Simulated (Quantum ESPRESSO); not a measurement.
# ZnS (F-43m): potentials for phonons

Wanted: the same phonon run on ZnS (F-43m) at several levels.

Calculated with Quantum ESPRESSO 7.5; DFT LDA, scalar-relativistic, plane waves, JTH PAW pseudopotentials.

The database entry behind the starting cell differs from later determinations by our own check (about 0.1 % short), so it need not match the best structure at ambient conditions.

### Step 1. The structure

Symmetry: F-43m, No. 216, cubic system. The conventional cell has a = 5.404 Å, b = 5.404 Å, c = 5.404 Å, α = 90.00°, β = 90.00°, γ = 90.00°. Nearest to Zn lie 4 S at 2.34 Å. Nearest to S lie 4 Zn at 2.34 Å. Farther neighbours and most contacts between anions are not listed.

Structure file:

```cif
data_structure
_symmetry_space_group_name_H-M 'F-43m'
_symmetry_Int_Tables_number 216
_cell_length_a 5.4040
_cell_length_b 5.4040
_cell_length_c 5.4040
_cell_angle_alpha 90.000
_cell_angle_beta 90.000
_cell_angle_gamma 90.000
_cell_volume 157.81
loop_
_atom_site_label
_atom_site_type_symbol
_atom_site_symmetry_multiplicity
_atom_site_Wyckoff_symbol
_atom_site_fract_x
_atom_site_fract_y
_atom_site_fract_z
_atom_site_occupancy
Zn1 Zn 4 d 0.25000 0.25000 0.75000 1
S1 S 4 a 0.00000 0.00000 0.00000 1
```

### Step 2. A first look

Before anything dear is run, a loose run with smearing shows whether this is a metal and how far the cell is from rest.

Input file probe.in:

```
&CONTROL
  calculation = 'scf'
  prefix      = 'x'
  outdir      = './tmp'
  pseudo_dir  = './pseudo'
  tprnfor     = .true.
  tstress     = .true.
  verbosity   = 'high'
/
&SYSTEM
  ibrav       = 0
  nat         = 2
  ntyp        = 2
  ecutwfc     = 50.0
  ecutrho     = 250.0
  occupations = 'smearing'
  smearing    = 'gaussian'
  degauss     = 0.01
/
&ELECTRONS
  conv_thr         = 1.0d-07
  mixing_beta      = 0.7
  electron_maxstep = 100
/
ATOMIC_SPECIES
 Zn     65.3800  Zn.upf
 S      32.0600  S.upf
CELL_PARAMETERS angstrom
     0.000000000    2.702000000    2.702000000
     2.702000000    0.000000000    2.702000000
     2.702000000    2.702000000    0.000000000
ATOMIC_POSITIONS crystal
 Zn     0.250000000   0.250000000   0.250000000
 S      0.000000000   0.000000000   0.000000000
K_POINTS automatic
 6 6 6 0 0 0
```

The run is started by

```sh
> OMP_NUM_THREADS=1 mpirun -n 4 pw.x -nk 4 -in probe.in > probe.out
```

The program printed:

```text
[banners, grids, parts of the stress and lines that vanish by symmetry left out]
Program PWSCF v.7.5
     file Zn.upf: wavefunction(s)  0S 0P 0P 3D 0D renormalized
     file S.upf: wavefunction(s)  3S 0S 3P 0P renormalized
[...]
kinetic-energy cutoff     =      50.0000  Ry
     charge density cutoff     =     250.0000  Ry
     scf convergence threshold =      1.0E-07
[...]
Exchange-correlation= SLA PW NOGX NOGC
                           (   1   4   0   0   0   0   0)
[...]
24 Sym. Ops. (no inversion) found
[...]
(     0          1          0      )
                  (     0          0          1      )
[...]
( -0.0000000  1.0000000  0.0000000 )
                  ( -0.0000000  0.0000000  1.0000000 )
[...]
(     1          0         -1      )
                  (     0          0         -1      )
[...]
(  0.0000000  1.0000000 -0.0000000 )
[...]
(     1         -1          0      )
                  (     0         -1          0      )
[...]
(  0.0000000 -0.0000000  1.0000000 )
                  (  0.0000000 -1.0000000  0.0000000 )
[...]
number of k points=    16  Gaussian smearing, width (Ry)=  0.0100
[...]
End of self-consistent calculation
[...]
the Fermi energy is     7.2219 ev
!    total energy              =    -302.44026147 Ry
[...]
convergence has been achieved in   8 iterations
[...]
atom    1 type  1   force =    -0.00000000    0.00000000    0.00000000
     atom    2 type  2   force =    -0.00000000    0.00000000    0.00000000
[...]
Total force =     0.000000     Total SCF correction =     0.000000
[...]
total   stress  (Ry/bohr**3)                   (kbar)     P=      -50.27
[...]
XML data file, charge density, pseudopotentials, collected wavefunctions

   JOB DONE.
```

It took 3.4 s on 4 MPI ranks of Arm Neoverse V2, shared host.

Numbers from this step:

```yaml
volume_per_atom: 19.73 Å³
pressure: -5.027 GPa
gap_on_the_k_mesh: 1.845 eV
```

A gap of 1.8 eV opens on this mesh, so the crystal is taken as an insulator; the start stands at -5.0 GPa.

### Step 3. Relaxation

The harmonic expansion starts where the forces on the atoms vanish, and stress shifts the frequencies, so cell and atoms are relaxed with tight thresholds.

Input file relax.in:

```
&CONTROL
  calculation   = 'vc-relax'
  prefix        = 'x'
  outdir        = './tmp'
  pseudo_dir    = './pseudo'
  tprnfor       = .true.
  tstress       = .true.
  forc_conv_thr = 2.0d-05
  etot_conv_thr = 1.0d-07
  nstep         = 40
/
&SYSTEM
  ibrav       = 0
  nat         = 2
  ntyp        = 2
  ecutwfc     = 50.0
  ecutrho     = 250.0
  occupations = 'fixed'
  nbnd        = 11
/
&ELECTRONS
  conv_thr         = 1.0d-11
  mixing_beta      = 0.7
  electron_maxstep = 100
/
&IONS
/
&CELL
  press_conv_thr = 0.2
/
ATOMIC_SPECIES
 Zn     65.3800  Zn.upf
 S      32.0600  S.upf
CELL_PARAMETERS angstrom
     0.000000000    2.702000000    2.702000000
     2.702000000    0.000000000    2.702000000
     2.702000000    2.702000000    0.000000000
ATOMIC_POSITIONS crystal
 Zn     0.250000000   0.250000000   0.250000000
 S      0.000000000   0.000000000   0.000000000
K_POINTS automatic
 8 8 8 0 0 0
```

The run is started by

```sh
> OMP_NUM_THREADS=1 mpirun -n 4 pw.x -nk 4 -in relax.in > relax.out
```

The program printed:

```text
[banners, grids, parts of the stress and lines that vanish by symmetry left out]
[banner, memory and clock lines left out]
Program PWSCF v.7.5

[...]
kinetic-energy cutoff     =      50.0000  Ry
     charge density cutoff     =     250.0000  Ry
     scf convergence threshold =      1.0E-11
[...]
energy convergence thresh.=      1.0E-07
     force convergence thresh. =      2.0E-05
     press convergence thresh. =      2.0E-01
     Exchange-correlation= SLA PW NOGX NOGC
                           (   1   4   0   0   0   0   0)
[...]
24 Sym. Ops. (no inversion) found
[...]
number of k points=    29
[...]
End of self-consistent calculation
[...]
highest occupied, lowest unoccupied level (ev):     6.1954    8.0424
!    total energy              =    -302.44051732 Ry
[...]
convergence has been achieved in  11 iterations
[...]
atom    1 type  1   force =     0.00000000    0.00000000   -0.00000000
     atom    2 type  2   force =    -0.00000000   -0.00000000    0.00000000
     Total force =     0.000000     Total SCF correction =     0.000000
[...]
total   stress  (Ry/bohr**3)                   (kbar)     P=      -46.67
[...]
number of bfgs steps    =   0
[...]
CELL_PARAMETERS (angstrom)
[...]
ATOMIC_POSITIONS (crystal)
Zn               0.2500000000        0.2500000000        0.2500000000
S               -0.0000000000        0.0000000000       -0.0000000000
[...]
New effective cutoffs (rho, wfc):  253.86   50.80
[...]
End of self-consistent calculation
[...]
highest occupied, lowest unoccupied level (ev):     6.5271    8.4791
!    total energy              =    -302.44216730 Ry
[...]
convergence has been achieved in  25 iterations
[...]
atom    1 type  1   force =    -0.00000000   -0.00000000    0.00000000
     atom    2 type  2   force =    -0.00000000    0.00000000   -0.00000000
     Total force =     0.000000     Total SCF correction =     0.000000
[...]
total   stress  (Ry/bohr**3)                   (kbar)     P=      -30.18
[...]
number of bfgs steps    =   1
[...]
CELL_PARAMETERS (angstrom)
[...]
ATOMIC_POSITIONS (crystal)
Zn               0.2500000000        0.2500000000        0.2500000000
S                0.0000000000       -0.0000000000        0.0000000000
[...]
New effective cutoffs (rho, wfc):  260.06   52.04
[...]
End of self-consistent calculation
[...]
highest occupied, lowest unoccupied level (ev):     7.0473    9.1609
!    total energy              =    -302.44318920 Ry
[...]
convergence has been achieved in  26 iterations
[...]
atom    1 type  1   force =     0.00000000   -0.00000000    0.00000000
     atom    2 type  2   force =     0.00000000    0.00000000    0.00000000
     Total force =     0.000000     Total SCF correction =     0.000000
[...]
total   stress  (Ry/bohr**3)                   (kbar)     P=       -1.42
[...]
number of bfgs steps    =   2
[...]
CELL_PARAMETERS (angstrom)
[...]
ATOMIC_POSITIONS (crystal)
[...]
New effective cutoffs (rho, wfc):  260.36   52.10
[...]
End of self-consistent calculation
[...]
highest occupied, lowest unoccupied level (ev):     7.0730    9.1944
!    total energy              =    -302.44319115 Ry
[...]
convergence has been achieved in  26 iterations
[...]
atom    1 type  1   force =    -0.00000000   -0.00000000    0.00000000
     atom    2 type  2   force =     0.00000000    0.00000000   -0.00000000
     Total force =     0.000000     Total SCF correction =     0.000000
[...]
total   stress  (Ry/bohr**3)                   (kbar)     P=        0.08
[...]
number of bfgs steps    =   3
[...]
CELL_PARAMETERS (angstrom)
[...]
ATOMIC_POSITIONS (crystal)
[...]
New effective cutoffs (rho, wfc):  260.35   52.09
[...]
End of self-consistent calculation
[...]
highest occupied, lowest unoccupied level (ev):     7.0715    9.1925
!    total energy              =    -302.44319116 Ry
[...]
convergence has been achieved in  20 iterations
[...]
atom    1 type  1   force =     0.00000000   -0.00000000    0.00000000
     atom    2 type  2   force =    -0.00000000    0.00000000   -0.00000000
     Total force =     0.000000     Total SCF correction =     0.000000
[...]
total   stress  (Ry/bohr**3)                   (kbar)     P=        0.01
[...]
bfgs converged in   5 scf cycles and   4 bfgs steps
[...]
End of BFGS Geometry Optimization
     Final enthalpy           =    -302.4431911639 Ry
     File ./tmp/x.bfgs deleted, as requested
[...]
CELL_PARAMETERS (angstrom)
[...]
ATOMIC_POSITIONS (crystal)
Zn               0.2500000000        0.2500000000        0.2500000000
S                0.0000000000       -0.0000000000        0.0000000000
[...]
Final scf calculation at the relaxed structure.
[...]
kinetic-energy cutoff     =      50.0000  Ry
     charge density cutoff     =     250.0000  Ry
     scf convergence threshold =      1.0E-13
[...]
press convergence thresh. =      2.0E-01
     Exchange-correlation= SLA PW NOGX NOGC
                           (   1   4   0   0   0   0   0)
[...]
24 Sym. Ops. (no inversion) found
[...]
number of k points=    29
[...]
c_bands:  1 eigenvalues not converged
     c_bands:  2 eigenvalues not converged
     c_bands:  5 eigenvalues not converged
     c_bands:  5 eigenvalues not converged
     c_bands:  3 eigenvalues not converged
[...]
End of self-consistent calculation
[...]
highest occupied, lowest unoccupied level (ev):     7.0715    9.1926
!    total energy              =    -302.44317425 Ry
[...]
convergence has been achieved in  13 iterations
[...]
atom    1 type  1   force =    -0.00000000    0.00000000    0.00000000
     atom    2 type  2   force =     0.00000000    0.00000000    0.00000000
     Total force =     0.000000     Total SCF correction =     0.000000
[...]
total   stress  (Ry/bohr**3)                   (kbar)     P=        0.01
[...]
XML data file, charge density, pseudopotentials, collected wavefunctions
```

Wall time 45 s (4 MPI ranks).

Relaxation path:

```csv
step,energy less that of the first step (eV),largest force (eV/Å),pressure (GPa),volume (Å³)
1,0.0000,0.0000,-4.67,39.45
2,-0.0224,0.0000,-3.02,38.52
3,-0.0364,0.0000,-0.14,37.15
4,-0.0364,0.0000,0.01,37.09
5,-0.0364,0.0000,0.00,37.09
6,-0.0361,0.0000,0.00,37.09
```

```csv
"conventional cell, symmetrised",before,after,change
a (Å),5.404,5.294,-2.0 %
b (Å),5.404,5.294,-2.0 %
c (Å),5.404,5.294,-2.0 %
volume (Å³/atom),19.73,18.55,-6.0 %
```

The relaxed structure:

```
Zn S
1.0
     0.00000    2.64696    2.64696
     2.64696    0.00000    2.64696
     2.64696    2.64696    0.00000
Zn S
1 1
Direct
  0.25000 0.25000 0.25000
  0.00000 0.00000 0.00000
```

The last row of the table of steps is pw.x's closing run on a basis chosen anew for the final cell, so its energy can jump.

Numbers from this step:

```yaml
volume_per_atom: 18.55 Å³
pressure: 0.001 GPa
gap_on_the_k_mesh: 2.121 eV
```

The volume changes by -6.0 % from the cell with which this run began.

### Step 4. Ground state

The response is built on this ground state, so it is converged far tighter than an energy would need. With a gap, occupations are fixed, which also allows the response to an electric field.

Input file scf.in:

```
&CONTROL
  calculation = 'scf'
  prefix      = 'x'
  outdir      = './tmp'
  pseudo_dir  = './pseudo'
  tprnfor     = .true.
  tstress     = .true.
/
&SYSTEM
  ibrav       = 0
  nat         = 2
  ntyp        = 2
  ecutwfc     = 50.0
  ecutrho     = 250.0
  occupations = 'fixed'
  nbnd        = 11
/
&ELECTRONS
  conv_thr         = 1.0d-12
  mixing_beta      = 0.7
  electron_maxstep = 100
/
ATOMIC_SPECIES
 Zn     65.3800  Zn.upf
 S      32.0600  S.upf
CELL_PARAMETERS angstrom
     0.000000000    2.646962819    2.646962819
     2.646962819    0.000000000    2.646962819
     2.646962819    2.646962819    0.000000000
ATOMIC_POSITIONS crystal
 Zn     0.250000000   0.250000000   0.250000000
 S      0.000000000   0.000000000   0.000000000
K_POINTS automatic
 8 8 8 0 0 0
```

The run is started by

```sh
> OMP_NUM_THREADS=1 mpirun -n 4 pw.x -nk 4 -in scf.in > scf.out
```

The program printed:

```text
[banners, grids, parts of the stress and lines that vanish by symmetry left out]
[banner, memory and clock lines left out]
Program PWSCF v.7.5

[...]
kinetic-energy cutoff     =      50.0000  Ry
     charge density cutoff     =     250.0000  Ry
     scf convergence threshold =      1.0E-12
[...]
Exchange-correlation= SLA PW NOGX NOGC
                           (   1   4   0   0   0   0   0)
[...]
24 Sym. Ops. (no inversion) found
[...]
number of k points=    29
[...]
End of self-consistent calculation
[...]
highest occupied, lowest unoccupied level (ev):     7.0715    9.1926
!    total energy              =    -302.44317425 Ry
[...]
convergence has been achieved in  11 iterations
[...]
atom    1 type  1   force =     0.00000000    0.00000000   -0.00000000
     atom    2 type  2   force =    -0.00000000   -0.00000000    0.00000000
     Total force =     0.000000     Total SCF correction =     0.000000
[...]
total   stress  (Ry/bohr**3)                   (kbar)     P=        0.01
[...]
XML data file, charge density, pseudopotentials, collected wavefunctions
```

Wall time 4.2 s (4 MPI ranks).

The cell stands at 0.001 GPa, close enough for phonons.

(Part 1 of 3 ends here.)

[Host names and launcher messages were left out of these logs when they were recorded.]

[Logs are printed without paths, hosts, clocks, repeated set-up lines and the standing remarks that a program may print on its own settings, such as how far it seeks lower states.]

[Hosts, paths, dates, database ids (printed as entryN), source tags and the programs' standing remarks are cut or masked in the printed files.]
